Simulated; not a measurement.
# CrTe2: which magnetic order is lowest, part 2 of 2

A self-consistent run ends on one state, which hangs on the start. Several orders of CrTe2 are therefore started and their energies compared.

Plane-wave spin-polarised DFT; first run at PBEsol with U = 3.5 eV on Cr d; each input names its own settings.

So far, largest site moment (μB): step 2 (order 1, typed as ferro +) 3.34; step 3 (run 2 (antiferro q=(0,1/2,1/2) +−)) 3.30.

## 4. Run 3 (antiferro q=(0,1/2,0) +−)

Level of this step: PBEsol with U = 3.5 eV on Cr d; plane-wave spin-polarised DFT, collinear, default PAW files, self-consistent single point.

A self-consistent run from these starting moments shows which magnetic state they lead to.

To compare like with like, the orbital state of the lowest run so far is carried over.

This order needs a doubled cell of 6 atoms.

This run holds the same structure in another cell (c 7.305 → 6.200 Å, α 58.1 → 90.0°, β 105.3 → 90.0°).

input.yaml reads:

```yaml
crystal:
  lattice:
    - [3.8632595901, 0.0, 0.0]
    - [-3.8632595902, 6.691361893, 0.0]
    - [0.0, 0.0, 6.1995532122]
  atoms:
    - { symbol: Cr, position: [0.0, 0.0, 0.5], spin: 3.0 }
    - { symbol: Cr, position: [0.0, 0.5, 0.5], spin: -3.0 }
    - { symbol: Te, position: [0.33333333, 0.333333335, 0.25212453] }
    - { symbol: Te, position: [0.33333333, 0.833333335, 0.25212453] }
    - { symbol: Te, position: [0.66666667, 0.166666665, 0.74787547] }
    - { symbol: Te, position: [0.66666667, 0.666666665, 0.74787547] }
magnetization:
  spin_polarized: true
kpoints:
  mp_grid: { grid: [10, 5, 6] }
hamiltonian:
  xc: pbesol
  hubbard:
    occupation_matrices:
      a0_more:
        matrix:
          - [0.9766, 0.0, 0.0, 0.0, 0.0]
          - [0.0, 0.7798, 0.0, 0.0, 0.1302]
          - [0.0, 0.0, 0.7798, 0.1302, 0.0]
          - [0.0, 0.0, 0.1302, 0.8918, 0.0]
          - [0.0, 0.1302, 0.0, 0.0, 0.8918]
      a0_less:
        matrix:
          - [0.0533, 0.0, 0.0, 0.0, 0.0]
          - [0.0, 0.1794, 0.0, 0.0, -0.0885]
          - [0.0, 0.0, 0.1794, -0.0885, 0.0]
          - [0.0, 0.0, -0.0885, 0.1173, 0.0]
          - [0.0, -0.0885, 0.0, 0.0, 0.1173]
    sites:
      - { site: 0, l: d, u_eff: 3.5, starting_ns: [{ spin: up, occupation_matrix: a0_more }, { spin: down, occupation_matrix: a0_less }] }
      - { site: 1, l: d, u_eff: 3.5, starting_ns: [{ spin: up, occupation_matrix: a0_less }, { spin: down, occupation_matrix: a0_more }] }
    projectors: ortho-atomic
scf:
  occupations: { method: fermi_dirac, width: 0.1 }
  lower_state_search: "off"
checkpoint:
  write: ground.run
  compress: false
  write_wavefunctions: false
  write_every: 100000
```

Launch:

```
dft run input.yaml --threads 4 --pin off --max-ram 8192MiB --backend cpu --events-out ev --progress --plain --runs-dir out
```

Numbers of over 12 decimals in the logs are rounded to 6 here.

Output:

```text
[...]
Crystal: 6 atoms, lattice volume = 160.261 Å³
Basis set: ecut = 420 eV, 3123 PW (Γ)
Bands: 59, of which v1, the nominal top of the filled ones, is band 46 counted from 1 (45 counted from 0)
Symmetry: 4 space group operations
[...]
k-points: 96 of 300
[...]
Starting moments: Σ|m| = 6 μB on 2 of 6 sites
[...]
Free energy (F): -34300.825057 eV
[...]
Internal energy: -34300.724850 eV  (E = F + TS)
E sigma→0 (E₀):  -34300.774954 eV
Entropy (-TS):   -0.100207 eV (-16.701 meV/atom)
Fermi energy:    9.497048 eV
[...]
--- Specified on-site occupations, and those of the state reported ---
  electrons in the specified blocks: 9.9330 specified, 9.9119 found
[...]
Occupation matrices written to <dir>
[key lines of the parts left out:]
SCF converged after 13 iterations
Magnetization: 0.0000 μB (46.0000 up, 46.0000 down)
```

Run time: 9.8 s. Hardware: 4 threads of AMD EPYC 9R14 (Zen 4), shared host; peak memory 1.6 GiB; 38 s of CPU time.

Site moment by atom:

```tsv
atom	site moment (μB)
Cr1	3.32
Cr2	-3.32
Te3	0.07
Te4	-0.07
Te5	-0.07
Te6	0.07
```

The run ends antiferromagnetic, with moments up to 3.32 μB, 26.5 meV an atom above the first run in free energy.

## 5. Run 4 (antiferro q=(0,0,1/2) +−)

A self-consistent run from these starting moments shows which magnetic state they lead to.

The shells start from the occupation matrices of the lowest run so far, in the hope that the orders share one orbital state.

The cell is doubled to 6 atoms to hold this order.

This run holds the same structure in another cell (b 7.727 → 3.863 Å, c 6.200 → 12.399 Å).

input.yaml, the sections that differ from step 4:

```yaml
crystal:
  lattice:
    - [3.8632595901, 0.0, 0.0]
    - [-1.9316297951, 3.3456809465, 0.0]
    - [0.0, 0.0, 12.3991064244]
  atoms:
    - { symbol: Cr, position: [0.0, 0.0, 0.25], spin: 3.0 }
    - { symbol: Cr, position: [0.0, 0.0, 0.75], spin: -3.0 }
    - { symbol: Te, position: [0.33333333, 0.66666667, 0.126062265] }
    - { symbol: Te, position: [0.33333333, 0.66666667, 0.626062265] }
    - { symbol: Te, position: [0.66666667, 0.33333333, 0.373937735] }
    - { symbol: Te, position: [0.66666667, 0.33333333, 0.873937735] }
kpoints:
  mp_grid: { grid: [10, 10, 3] }
# magnetization, hamiltonian, scf, checkpoint: as in step 4
```

Output:

```text
[...]
Crystal: 6 atoms, lattice volume = 160.261 Å³
Basis set: ecut = 420 eV, 3125 PW (Γ)
Bands: 59, of which v1, the nominal top of the filled ones, is band 46 counted from 1 (45 counted from 0)
Symmetry: 12 space group operations
[...]
k-points: 36 of 300
[...]
Starting moments: Σ|m| = 6 μB on 2 of 6 sites
[...]
Free energy (F): -34301.045253 eV
[...]
Internal energy: -34300.950334 eV  (E = F + TS)
E sigma→0 (E₀):  -34300.997794 eV
Entropy (-TS):   -0.094919 eV (-15.820 meV/atom)
Fermi energy:    9.495573 eV
[...]
--- Specified on-site occupations, and those of the state reported ---
  electrons in the specified blocks: 9.9330 specified, 9.9211 found
[...]
Occupation matrices written to <dir>
[key lines of the parts left out:]
SCF converged after 13 iterations
Magnetization: 0.0000 μB (46.0000 up, 46.0000 down)
```

Run time: 3.9 s. Hardware: 4 threads; peak memory 0.96 GiB.

The run ends antiferromagnetic, with moments up to 3.40 μB, 10.2 meV an atom below the first run in free energy.

## 6. Start 5: ferro +

The same order again, its shells started from the orbital state of the lowest run.

input.yaml reads:

```yaml
crystal:
  lattice:
    - [3.8632595901, 0.0, 0.0]
    - [-1.9316297951, 3.3456809465, 0.0]
    - [0.0, 0.0, 6.1995532122]
  atoms:
    - { symbol: Cr, position: [0.0, 0.0, 0.5], spin: 3.0 }
    - { symbol: Te, position: [0.33333333, 0.66666667, 0.25212453] }
    - { symbol: Te, position: [0.66666667, 0.33333333, 0.74787547] }
magnetization:
  spin_polarized: true
kpoints:
  mp_grid: { grid: [10, 10, 6] }
hamiltonian:
  xc: pbesol
  hubbard:
    occupation_matrices:
      a0_more:
        matrix:
          - [0.9771, 0.0, 0.0, 0.0, 0.0]
          - [0.0, 0.7905, 0.0, 0.0, 0.1245]
          - [0.0, 0.0, 0.7905, 0.1245, 0.0]
          - [0.0, 0.0, 0.1245, 0.8942, 0.0]
          - [0.0, 0.1245, 0.0, 0.0, 0.8942]
      a0_less:
        matrix:
          - [0.0498, 0.0, 0.0, 0.0, 0.0]
          - [0.0, 0.1711, 0.0, 0.0, -0.0824]
          - [0.0, 0.0, 0.1711, -0.0824, 0.0]
          - [0.0, 0.0, -0.0824, 0.111, 0.0]
          - [0.0, -0.0824, 0.0, 0.0, 0.111]
    sites:
      - { site: 0, l: d, u_eff: 3.5, starting_ns: [{ spin: up, occupation_matrix: a0_more }, { spin: down, occupation_matrix: a0_less }] }
    projectors: ortho-atomic
scf:
  occupations: { method: fermi_dirac, width: 0.1 }
  lower_state_search: "off"
checkpoint:
  write: ground.run
  compress: false
  write_wavefunctions: false
  write_every: 100000
```

Output:

```text
[...]
Crystal: 3 atoms, lattice volume = 80.131 Å³
Basis set: ecut = 420 eV, 1557 PW (Γ)
Bands: 30, of which v1, the nominal top of the filled ones, is band 23 counted from 1 (22 counted from 0)
Symmetry: 12 space group operations
[...]
k-points: 72 of 600
[...]
Starting moments: Σ|m| = 3 μB on 1 of 3 sites
[...]
Free energy (F): -17150.492068 eV
[...]
Internal energy: -17150.446970 eV  (E = F + TS)
E sigma→0 (E₀):  -17150.469519 eV
Entropy (-TS):   -0.045098 eV (-15.033 meV/atom)
Fermi energy:    9.467497 eV
[...]
--- Specified on-site occupations, and those of the state reported ---
  electrons in the specified blocks: 4.9605 specified, 4.9664 found
[...]
Occupation matrices written to <dir>
[key lines of the parts left out:]
SCF converged after 13 iterations
Magnetization: 2.8337 μB (24.4168 up, 21.5832 down)
```

Wall time 3 s (4 threads); peak memory 0.66 GiB; 11 s of CPU time.

The run ends ferromagnetic, with moments up to 3.34 μB.

It ends on the same state as the earlier run of this order.

## 7. Start 6: antiferro q=(0,1/2,0) +−

The same order again, its shells started from the orbital state of the lowest run.

input.yaml: that of step 6 with these lines changed.

```diff
@@ -3,3 +3,3 @@
     - [3.8632595901, 0.0, 0.0]
-    - [-1.9316297951, 3.3456809465, 0.0]
+    - [-3.8632595902, 6.691361893, 0.0]
     - [0.0, 0.0, 6.1995532122]
@@ -7,4 +7,7 @@
     - { symbol: Cr, position: [0.0, 0.0, 0.5], spin: 3.0 }
-    - { symbol: Te, position: [0.33333333, 0.66666667, 0.25212453] }
-    - { symbol: Te, position: [0.66666667, 0.33333333, 0.74787547] }
+    - { symbol: Cr, position: [0.0, 0.5, 0.5], spin: -3.0 }
+    - { symbol: Te, position: [0.33333333, 0.333333335, 0.25212453] }
+    - { symbol: Te, position: [0.33333333, 0.833333335, 0.25212453] }
+    - { symbol: Te, position: [0.66666667, 0.166666665, 0.74787547] }
+    - { symbol: Te, position: [0.66666667, 0.666666665, 0.74787547] }
 magnetization:
@@ -12,3 +15,3 @@
 kpoints:
-  mp_grid: { grid: [10, 10, 6] }
+  mp_grid: { grid: [10, 5, 6] }
 hamiltonian:
@@ -33,2 +36,3 @@
       - { site: 0, l: d, u_eff: 3.5, starting_ns: [{ spin: up, occupation_matrix: a0_more }, { spin: down, occupation_matrix: a0_less }] }
+      - { site: 1, l: d, u_eff: 3.5, starting_ns: [{ spin: up, occupation_matrix: a0_less }, { spin: down, occupation_matrix: a0_more }] }
     projectors: ortho-atomic
```

Output:

```text
[...]
Crystal: 6 atoms, lattice volume = 160.261 Å³
Basis set: ecut = 420 eV, 3123 PW (Γ)
Bands: 59, of which v1, the nominal top of the filled ones, is band 46 counted from 1 (45 counted from 0)
Symmetry: 4 space group operations
[...]
k-points: 96 of 300
[...]
Starting moments: Σ|m| = 6 μB on 2 of 6 sites
[...]
Free energy (F): -34300.825057 eV
[...]
Internal energy: -34300.724850 eV  (E = F + TS)
E sigma→0 (E₀):  -34300.774954 eV
Entropy (-TS):   -0.100207 eV (-16.701 meV/atom)
Fermi energy:    9.497046 eV
[...]
--- Specified on-site occupations, and those of the state reported ---
  electrons in the specified blocks: 9.9210 specified, 9.9119 found
[...]
Occupation matrices written to <dir>
[key lines of the parts left out:]
SCF converged after 13 iterations
Magnetization: 0.0000 μB (46.0000 up, 46.0000 down)
```

Elapsed: 9.6 s, on 4 threads; peak memory 1.6 GiB.

The run ends antiferromagnetic, with moments up to 3.32 μB, 26.5 meV an atom above the first run in free energy.

It ends on the same state as the earlier run of this order.

## 8. Order 7, typed as antiferro q=(0,1/2,1/2) +−

An open shell under U can end in several orbital states, so this order is run again from the occupation matrices of the lowest run so far.

input.yaml, the sections that differ from step 7:

```yaml
crystal:
  lattice:
    - [3.8632595901, 0.0, 0.0]
    - [-3.8632595902, 6.691361893, 0.0]
    - [-1.9316297951, 3.3456809465, 6.1995532122]
  atoms:
    - { symbol: Cr, position: [0.0, 0.75, 0.5], spin: 3.0 }
    - { symbol: Cr, position: [0.0, 0.25, 0.5], spin: -3.0 }
    - { symbol: Te, position: [0.33333333, 0.20727107, 0.25212453] }
    - { symbol: Te, position: [0.33333333, 0.70727107, 0.25212453] }
    - { symbol: Te, position: [0.66666667, 0.79272893, 0.74787547] }
    - { symbol: Te, position: [0.66666667, 0.29272893, 0.74787547] }
kpoints:
  mp_grid: { grid: [10, 5, 10] }
# magnetization, hamiltonian, scf, checkpoint: as in step 7
```

Output:

```text
[...]
Crystal: 6 atoms, lattice volume = 160.261 Å³
Basis set: ecut = 420 eV, 3105 PW (Γ)
Bands: 59, of which v1, the nominal top of the filled ones, is band 46 counted from 1 (45 counted from 0)
Symmetry: 4 space group operations
[...]
k-points: 141 of 500
[...]
Starting moments: Σ|m| = 6 μB on 2 of 6 sites
[...]
Free energy (F): -34300.804218 eV
[...]
Internal energy: -34300.706539 eV  (E = F + TS)
E sigma→0 (E₀):  -34300.755379 eV
Entropy (-TS):   -0.097679 eV (-16.280 meV/atom)
Fermi energy:    9.495175 eV
[...]
--- Specified on-site occupations, and those of the state reported ---
  electrons in the specified blocks: 9.9210 specified, 9.9132 found
[...]
Occupation matrices written to <dir>
[key lines of the parts left out:]
SCF converged after 13 iterations
Magnetization: 0.0000 μB (46.0000 up, 46.0000 down)
```

Wall time 13 s (4 threads); peak memory 2.1 GiB; 52 s of CPU time.

The run ends antiferromagnetic, with moments up to 3.30 μB, 30.0 meV an atom above the first run in free energy.

It ends on the same state as the earlier run of this order.

## 9. The states side by side

Lowest of the starts tried; no proof of the ground state. Ranking, by row:

```tsv
typed order	final state	order kept	energy over the lowest (meV an atom)	energy (meV a magnetic atom)	largest moment (μB)	net moment (μB a cell)	atoms
antiferro q=(0,0,1/2) +-	antiferromagnetic	yes	0	0	3.399	0	6
ferro +	ferromagnetic	yes	10.19	30.56	3.342	2.834	3
antiferro q=(0,1/2,0) +-	antiferromagnetic	yes	36.7	110.1	3.321	0	6
antiferro q=(0,1/2,1/2) +-	antiferromagnetic	yes	40.17	120.5	3.303	0	6
```

## 10. Results

```yaml
lowest_state_found: antiferromagnetic (typed antiferro q=(0,0,1/2) +−)
largest_site_moment_in_that_state: 3.40 μB
net_moment_a_cell_in_that_state: 0 μB
next_state: ferromagnetic, 30.6 meV a magnetic atom higher
```

**Reading.** Of the runs that finished, the antiferromagnetic state from the start «antiferro q=(0,0,1/2) +−» lies lowest, with moments up to 3.40 μB, 31 meV a magnetic atom below the next, a ferromagnetic state. The moments on Cr change by no more than 3 % between the orders, so they keep their size.

What this leaves open: The k meshes of the cells are not all equivalent, which blurs small differences. Only free energies at a smearing of 0.1 eV are compared; with states at the Fermi level the differences shift at zero width. Only the starts of this study were tried, which is no proof of the ground state: further patterns and wavevectors are not in the ranking. The cell is a computed entry of a database, at its computed volume; whether it is the phase that this substance takes at low temperature was not checked, so the results belong to this structure alone. The program's own search for lower states was off in the run that this rests on. This state has no gap, for one spin at least. Whether the real crystal is a metal was not checked: correlation or a distortion that this level or cell lacks can open a gap in such compounds, and a U can create order in a metal.

[Logs and program files are shortened in this print: banners, set-up blocks, solver, clock and traceback lines can be left out without a mark of their own.]

[Logs are printed without paths, hosts, clocks, repeated set-up lines and the standing remarks that a program may print on its own settings, such as how far it seeks lower states.]

[Hosts, paths, dates, database ids (printed as entryN), source tags and the programs' standing remarks are cut or masked in the printed files.]

[Where a cell is said to come from a database of computed structures, the database is the Materials Project.]
